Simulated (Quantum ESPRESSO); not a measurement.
The Ti K edge of atom 1 in CaTiO3 (perovskite at 1598 K, I4/mcm), with 6 O at 1.95 Å (octahedral, site symmetry 4/m), was computed in 3 ways: full core hole (charged cell), half core hole and no core hole. Program and functional: Quantum ESPRESSO XSpectra, PBEsol, Lorentzian half width 0.4 eV; cells of 10 atoms.

Each run is counted from its own lowest empty level or Fermi level and scaled to a mean of 1 over its first 20 eV. (XSpectra's own axis starts at xe0, in the gap; it has been shifted.)

| E (eV) | run 1 | run 2 | run 3 |
| --- | --- | --- | --- |
| -2.0 | 0.02 | 0.02 | 0.02 |
| -1.5 | 0.02 | 0.02 | 0.02 |
| -1.0 | 0.02 | 0.03 | 0.02 |
| -0.5 | 0.03 | 0.03 | 0.02 |
| 0.0 | 0.03 | 0.03 | 0.03 |
| 0.5 | 0.04 | 0.04 | 0.03 |
| 1.0 | 0.04 | 0.06 | 0.04 |
| 1.5 | 0.06 | 0.09 | 0.04 |
| 2.0 | 0.10 | 0.11 | 0.06 |
| 2.5 | 0.14 | 0.13 | 0.13 |
| 3.0 | 0.16 | 0.23 | 0.14 |
| 3.5 | 0.17 | 0.30 | 0.11 |
| 4.0 | 0.16 | 0.43 | 0.09 |
| 4.5 | 0.23 | 0.40 | 0.11 |
| 5.0 | 0.48 | 0.40 | 0.19 |
| 5.5 | 0.57 | 0.34 | 0.47 |
| 6.0 | 0.38 | 0.26 | 0.63 |
| 6.5 | 0.22 | 0.17 | 0.41 |
| 7.0 | 0.14 | 0.13 | 0.21 |
| 7.5 | 0.12 | 0.13 | 0.13 |
| 8.0 | 0.12 | 0.13 | 0.11 |
| 8.5 | 0.13 | 0.16 | 0.12 |
| 9.0 | 0.15 | 0.23 | 0.13 |
| 9.5 | 0.20 | 0.30 | 0.15 |
| 10.0 | 0.28 | 0.34 | 0.18 |
| 10.5 | 0.34 | 0.35 | 0.24 |
| 11.0 | 0.40 | 0.35 | 0.34 |
| 11.5 | 0.39 | 0.39 | 0.40 |
| 12.0 | 0.41 | 0.49 | 0.45 |
| 12.5 | 0.49 | 0.73 | 0.45 |
| 13.0 | 0.68 | 1.27 | 0.50 |
| 13.5 | 1.13 | 2.89 | 0.63 |
| 14.0 | 2.33 | 4.25 | 0.98 |
| 14.5 | 4.52 | 4.00 | 1.86 |
| 15.0 | 4.55 | 3.72 | 3.97 |
| 15.5 | 4.24 | 2.73 | 5.02 |
| 16.0 | 3.17 | 2.19 | 4.81 |
| 16.5 | 2.32 | 2.15 | 3.69 |
| 17.0 | 2.21 | 1.99 | 2.70 |
| 17.5 | 1.98 | 1.76 | 2.21 |
| 18.0 | 1.80 | 1.70 | 2.05 |
| 18.5 | 1.76 | 1.43 | 1.81 |
| 19.0 | 1.64 | 1.13 | 1.80 |
| 19.5 | 1.16 | 1.29 | 1.80 |
| 20.0 | 1.25 | 1.79 | 1.29 |
| 20.5 | 1.68 | 2.41 | 1.19 |
| 21.0 | 2.29 | 3.01 | 1.51 |
| 21.5 | 3.00 | 3.41 | 2.15 |
| 22.0 | 3.46 | 3.89 | 2.83 |
| 22.5 | 4.14 | 4.53 | 3.43 |
| 23.0 | 4.52 | 4.51 | 4.13 |
| 23.5 | 4.53 | 4.27 | 4.53 |
| 24.0 | 4.21 | 3.87 | 4.56 |
| 24.5 | 3.76 | 2.97 | 4.23 |
| 25.0 | 2.96 | 2.58 | 3.66 |
| 25.5 | 2.36 | 2.72 | 2.99 |
| 26.0 | 2.40 | 2.54 | 2.27 |
| 26.5 | 2.51 | 2.09 | 2.14 |
| 27.0 | 1.97 | 1.93 | 2.35 |
| 27.5 | 1.94 | 1.91 | 2.01 |
| 28.0 | 1.75 | 2.24 | 1.85 |
| 28.5 | 1.99 | 2.40 | 1.77 |
| 29.0 | 2.31 | 2.57 | 1.73 |
| 29.5 | 2.45 | 3.01 | 2.17 |
| 30.0 | 2.77 | 3.57 | 2.34 |
| 30.5 | 3.36 | 3.86 | 2.53 |
| 31.0 | 3.64 | 3.05 | 3.11 |
| 31.5 | 3.09 | 2.36 | 3.39 |
| 32.0 | 2.22 | 2.00 | 3.22 |

Q: Which run is which?

Run 1: half core hole (area from −2 to 6 eV 1.2, main maxima 5.3 eV (0.60), 14.6 eV (4.66), 23.2 eV (4.64) and 26.4 eV (2.56)). Run 2: no core hole (area from −2 to 6 eV 1.4, main maxima 4.2 eV (0.44), 13.9 eV (4.29), 22.7 eV (4.66) and 25.7 eV (2.79)). Run 3: full core hole (charged cell) (area from −2 to 6 eV 0.9, main maxima 5.9 eV (0.66), 15.5 eV (5.02), 23.8 eV (4.66) and 27.0 eV (2.35)). With each curve scaled to its own mean, the area from −2 to 6 eV with the hole is 0.9 against 1.4, and the centre of weight from −1 to 20 eV moves by +0.9 eV (first and strongest maxima below 20 eV: 4.2 eV (0.44) and 13.9 eV (4.29) without the hole, 5.9 eV (0.66) and 15.5 eV (5.02) with it), while the pattern of peaks shifts by +1.2 eV: the weight at the onset falls. The hole also narrows the gap from 1.8 to 0.6 eV by pulling down the level that sets the zero, so features seem to sit higher above it.

Measured cost of this study's runs, whether or not they are used above (PBEsol, CaTiO3, 10 atoms, cutoff 47 Ry), all on 4 MPI ranks of Arm Neoverse V1, shared host:

| program | run | k-mesh | core hole | wall time |
| --- | --- | --- | --- | --- |
| Quantum ESPRESSO's pw.x | SCF | 7×7×7 | – | 3 min |
| Quantum ESPRESSO's xspectra.x | absorption spectrum | 5×5×5 | – | 2.8 min |
| Quantum ESPRESSO's pw.x | SCF | 5×5×5 | FCH | 1.7 min |
| Quantum ESPRESSO's xspectra.x | absorption spectrum | 5×5×5 | FCH | 2.8 min |
| Quantum ESPRESSO's pw.x | SCF | 5×5×5 | HCH | 1.8 min |
| Quantum ESPRESSO's xspectra.x | absorption spectrum | 5×5×5 | HCH | 2.8 min |

Each time is that of one step. Some steps read the files of earlier runs, which need not all be listed here.

[Hosts, paths, dates, database ids (printed as entryN), source tags and the programs' standing remarks are cut or masked in the printed files.]

[Lists of maxima count a maximum above −3 eV only where it reaches 4 % of the highest in the window and stands out from its surroundings by 2 % of it (1.5 % where it reaches 55 %); shoulders and weaker maxima are passed over, and of the rest the first, up to two pre-edge ones and the few strongest are named.]

[This study's Quantum ESPRESSO runs used version 7.5.]
